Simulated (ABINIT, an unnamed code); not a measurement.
# CsPbF3 (Pm-3m): G0W0 with ABINIT, start to end, part 3 of 3

How does a plane-wave GW calculation on CsPbF3 (Pm-3m) run from the first input to the gap?

ABINIT 10.8.3; PBEsol and many-body steps on it, plane waves. Known limits of the many-body steps: not at the basis limit; no spin-orbit coupling; coarse k mesh.

So far. Step 4 (Empty states on the mesh, 2×2×2 mesh, 85 bands): On this mesh the gap is 2.534 eV. Step 5 (Screening, 2×2×2 mesh, 79 bands, screening to 98 eV): Local fields lower ε∞ by 12 %. On a Γ-centred mesh this coarse the value itself is usually too large, while a short band sum pulls it down.

## 6. Self-energy, 2×2×2 mesh, 79 bands, screening to 98 eV

The self-energy is evaluated for the states that the input lists, and the levels follow from it, in one-shot runs by the linearised quasiparticle equation.

This step: G0W0 on PBEsol, plane waves, norm-conserving pseudopotentials.

run.abi reads:

```
acell 3*1.0 Angstrom
rprim 
  4.774800000000 0.000000000000 0.000000000000
  0.000000000000 4.774800000000 0.000000000000
  0.000000000000 0.000000000000 4.774800000000
ntypat 3
znucl 55 82 9
natom 5
typat 1 2 3 3 3
xred 
  0.500000000000 0.500000000000 0.500000000000
  0.000000000000 0.000000000000 0.000000000000
  0.500000000000 0.000000000000 0.000000000000
  0.000000000000 0.500000000000 0.000000000000
  0.000000000000 0.000000000000 0.500000000000
pp_dirpath "pseudos"
pseudos "Cs.upf, Pb.upf, F.upf"
ecut 36
ngkpt 2 2 2
nshiftk 1
shiftk 0 0 0
kptopt 1
chksymbreak 0
istwfk *1
occopt 1
irdwfk 1
optdriver 4
nband 79
gwcalctyp 0
ecutsigx 36
symsigma 1
nkptgw 2
kptgw 
  0.5000000000 0.5000000000 0.5000000000
  0.0000000000 0.0000000000 0.0000000000
bdgw 
  23 29
  24 29
ecuteps 3.6
irdscr 1
ppmodel 1
indata_prefix "in"
outdata_prefix "out"
tmpdata_prefix "tmp"
```

Run with:

```sh
> OMP_NUM_THREADS=1 mpirun -n 4 abinit run.abi > log
```

Numbers of over 12 decimals in the logs are rounded to 6 here.

Log:

```text
.Version 10.8.3 of ABINIT. v10.8.2 released Aug 2026.

 Symmetries : space group Pm -3 m (#221); Bravais cP (primitive cubic)
[... echo of the input left out ...]
== DATASET  1 ==================================================================
-   mpi_nproc: 4, omp_nthreads: 1 (-1 if OMP is not activated)

--- !DatasetInfo
iteration_state: {dtset: 1, }
dimensions: {natom: 5, nkpt: 4, mband: 79, nsppol: 1, nspinor: 1, nspden: 1, mpw: 7624, }
cutoff_energies: {ecut:  36.0, pawecutdg:  -1.0, }
electrons: {nelect:   5.20000000E+01, charge:   0.00000000E+00, occopt:   1.00000000E+00, tsmear:   1.00000000E-02, }

 SIGMA: Calculation of the GW corrections

 Based on a program developped by R.W. Godby, V. Olevano, G. Onida, and L. Reining.
 Incorporated in ABINIT by V. Olevano, G.-M. Rignanese, and M. Torrent.
.Using double precision arithmetic ; gwpc =  8

[... cell and pseudopotentials left out ...]
--------------------------------------------------------------------------------

 ==== K-mesh for the wavefunctions ====
 Number of points in the irreducible wedge :     4
[... list of points left out ...]
 Together with 48 symmetry operations and time-reversal symmetry
 yields     8 points in the full Brillouin Zone.

 ==== Q-mesh for screening function ====
 Number of points in the irreducible wedge :     4
[... list of points left out ...]
 Together with 48 symmetry operations and time-reversal symmetry
 yields     8 points in the full Brillouin Zone.

 vcoul_init : cutoff-mode = AUXILIARY_FUNCTION
 q-points for optical limit:   1
     1)      0.000010    0.000020    0.000030
 setmesh: FFT mesh size selected  =    50x   50x   50
          total number of points  =       125000

 Number of electrons calculated from density =   52.0000; Expected =   52.0000
 average of density, n =  0.070785
 r_s =    1.4997
 omega_plasma =   25.6641 [eV]

 === KS Band Gaps ===
  >>>> For spin  1
   Minimum direct gap =   2.5343 [eV], located at k-point      :   0.5000  0.5000  0.5000
   Fundamental gap    =   2.5343 [eV], Top of valence bands at :   0.5000  0.5000  0.5000
                                       Bottom of conduction at :   0.5000  0.5000  0.5000
 SIGMA fundamental parameters:
 PLASMON POLE MODEL  1
 number of plane-waves for SigmaX                 7521
 number of plane-waves for SigmaC and W            251
 number of plane-waves for wavefunctions          7521
 number of bands                                    79
 number of independent spin polarizations            1
 number of spinorial components                      1
 number of k-points in IBZ                           4
 number of q-points in IBZ                           4
 number of symmetry operations                      48
 number of k-points in BZ                            8
 number of q-points in BZ                            8
 number of frequencies for dSigma/dE                 9
 frequency step for dSigma/dE [eV]                0.25
 number of omega for Sigma on real axis              0
 max omega for Sigma on real axis  [eV]           0.00
 zcut for avoiding poles [eV]                     0.10

 EPSILON^-1 parameters (SCR file):
 dimension of the eps^-1 matrix on file            251
 dimension of the eps^-1 matrix used               251
 number of plane-waves for wavefunctions          7521
 number of bands                                    79
 number of q-points in IBZ                           4
 number of frequencies                               2
 number of real frequencies                          1
 number of imag frequencies                          1

 matrix elements of self-energy operator (all in [eV])

 Perturbative Calculation

--- !SelfEnergy_ee
iteration_state: {dtset: 1, }
kpoint     : [   0.500,    0.500,    0.500, ]
spin       : 1
KS_gap     :    2.534
QP_gap     :    4.208
Delta_QP_KS:    1.673
data: !SigmaeeData |
     Band     E0 <VxcDFT>   SigX SigC(E0)      Z dSigC/dE  Sig(E)    E-E0       E
       23   0.677 -21.827 -29.357   6.098   0.758  -0.319 -22.913  -1.086  -0.410
       24   0.677 -21.827 -29.357   6.098   0.758  -0.319 -22.913  -1.086  -0.410
       25   0.677 -21.827 -29.357   6.098   0.758  -0.319 -22.913  -1.086  -0.410
       26   4.259 -21.852 -25.727   3.559   0.798  -0.253 -22.105  -0.252   4.007
       27   6.794 -10.311  -5.937  -2.709   0.853  -0.172  -8.890   1.421   8.215
       28   6.794 -10.311  -5.937  -2.709   0.853  -0.172  -8.890   1.421   8.215
       29   6.794 -10.311  -5.937  -2.709   0.853  -0.172  -8.890   1.421   8.215

--- !SelfEnergy_ee
iteration_state: {dtset: 1, }
kpoint     : [   0.000,    0.000,    0.000, ]
spin       : 1
KS_gap     :    8.107
QP_gap     :   10.244
Delta_QP_KS:    2.138
data: !SigmaeeData |
     Band     E0 <VxcDFT>   SigX SigC(E0)      Z dSigC/dE  Sig(E)    E-E0       E
       24   0.509 -21.398 -28.769   5.972   0.760  -0.316 -22.462  -1.064  -0.555
       25   0.509 -21.398 -28.769   5.972   0.760  -0.316 -22.462  -1.064  -0.555
       26   0.509 -21.398 -28.769   5.972   0.760  -0.316 -22.462  -1.064  -0.555
       27   8.615  -7.822  -3.453  -3.124   0.863  -0.159  -6.748   1.073   9.689
       28   8.745  -7.589  -3.327  -2.990   0.860  -0.162  -6.495   1.094   9.839
       29   8.745  -7.589  -3.327  -2.990   0.860  -0.162  -6.495   1.094   9.839

== END DATASET(S) ==============================================================
================================================================================

 -outvars: echo values of variables after computation  --------
           etotal      0.0000000000E+00
            nband          79
             nkpt           4
          spgroup         221
 [... the other variables as echoed above ...]

 Calculation completed.
```

Hardware: 4 MPI ranks of Arm Neoverse V1, shared host.

Numbers from this step:

```yaml
g0w0_gap_on_the_points_computed: 4.208 eV
starting_gap_on_the_mesh: 2.534 eV
k_of_the_valence_top: 0.5, 0.5, 0.5
k_of_the_conduction_bottom: 0.5, 0.5, 0.5
z_at_the_valence_top: 0.798
z_at_the_conduction_bottom: 0.853
least_direct_g0w0_gap_on_the_computed_points: 4.208 eV
```

The gap on the mesh goes from 2.53 eV to 4.21 eV, a correction of +1.67 eV.

Limits: finite bands, cutoff and mesh; no spin-orbit coupling; coarse k mesh. v1 is the top filled band, c1 the lowest empty one. Levels before and after the correction, in eV, zero at the valence-band top of each column:

|  | conduction bottom | valence top |
| --- | --- | --- |
| Kohn-Sham | 2.53 | 0.00 |
| G0W0 | 4.21 | 0.00 |

|  | level | energy (eV) |
| --- | --- | --- |
| Kohn-Sham | (0.5 0.5 0.5) v4-v2 | -3.583 |
| Kohn-Sham | (0.5 0.5 0.5) v1 | 0.000 |
| Kohn-Sham | (0.5 0.5 0.5) c1-c3 | 2.534 |
| G0W0 | (0.5 0.5 0.5) v4-v2 | -4.417 |
| G0W0 | (0.5 0.5 0.5) v1 | 0.000 |
| G0W0 | (0.5 0.5 0.5) c1-c3 | 4.208 |

## 8. Outcome

```yaml
pbesol_gap: 2.53 eV, direct
g0w0_gap_on_the_mesh: 4.21 eV
gw_settings: 2×2×2 mesh, 79 bands, screening to 98 eV, Godby-Needs plasmon pole
known_limits: not at the basis limit; no spin-orbit coupling; coarse k mesh
```

**Reading.** G0W0 moves the gap on the mesh from 2.53 eV to 4.21 eV (+1.67 eV), with Z of 0.80 and 0.85 at the edges. Local fields lower the RPA ε∞ on this mesh from 5.05 to 4.44; a Γ-centred mesh this coarse tends to raise both, most where the direct gap is narrow, while a short band sum lowers them. Only 2 of the mesh's irreducible points were corrected, so a valley elsewhere could overtake. The dearest step here is «bands along the symmetry lines». Bands and cutoff are finite, so the gap is not at the basis limit. The miss can reach some tenths of an eV and take either sign; the mesh is an error of its own. In the G0W0 run levels were corrected at 2 k points alone, so a gap called «on the mesh» is the least over those, and an edge elsewhere would be missed. The 2×2×2 mesh is coarse for this cell, which bears on the long-range parts of exchange and screening. Where an edge is built on 6p states of lead, bismuth or thallium, scalar-relativistic gaps usually stand too wide, by a few tenths to over one eV. This is the ideal cubic cell; many perovskites, halides above all, are cubic only on average, and local tilts or off-centring can widen the gap. The many-body steps are scalar-relativistic: spin-orbit coupling is not in them.

[Paths, hosts, dates, memory and timing lines, banners, echoed tables and standing remarks are left out of the program output.]

[Logs are printed without paths, hosts, clocks, repeated set-up lines and the standing remarks that a program may print on its own settings, such as how far it seeks lower states.]

[Runs of the session that timed out or met a known fault of the program may be left out.]

[Hosts, paths, dates, database ids (printed as entryN), source tags and the programs' standing remarks are cut or masked in the printed files.]

[G0W0 gaps are taken among the corrected bands and points alone; a level outside them can change the order at an edge.]

[Where the unnamed code stands beside ABINIT at settings called matched, ABINIT's density can come from a denser mesh and the files from another edition; pairs whose starting gaps differed by over 0.03 eV were left out, so agreement reads better than it is.]
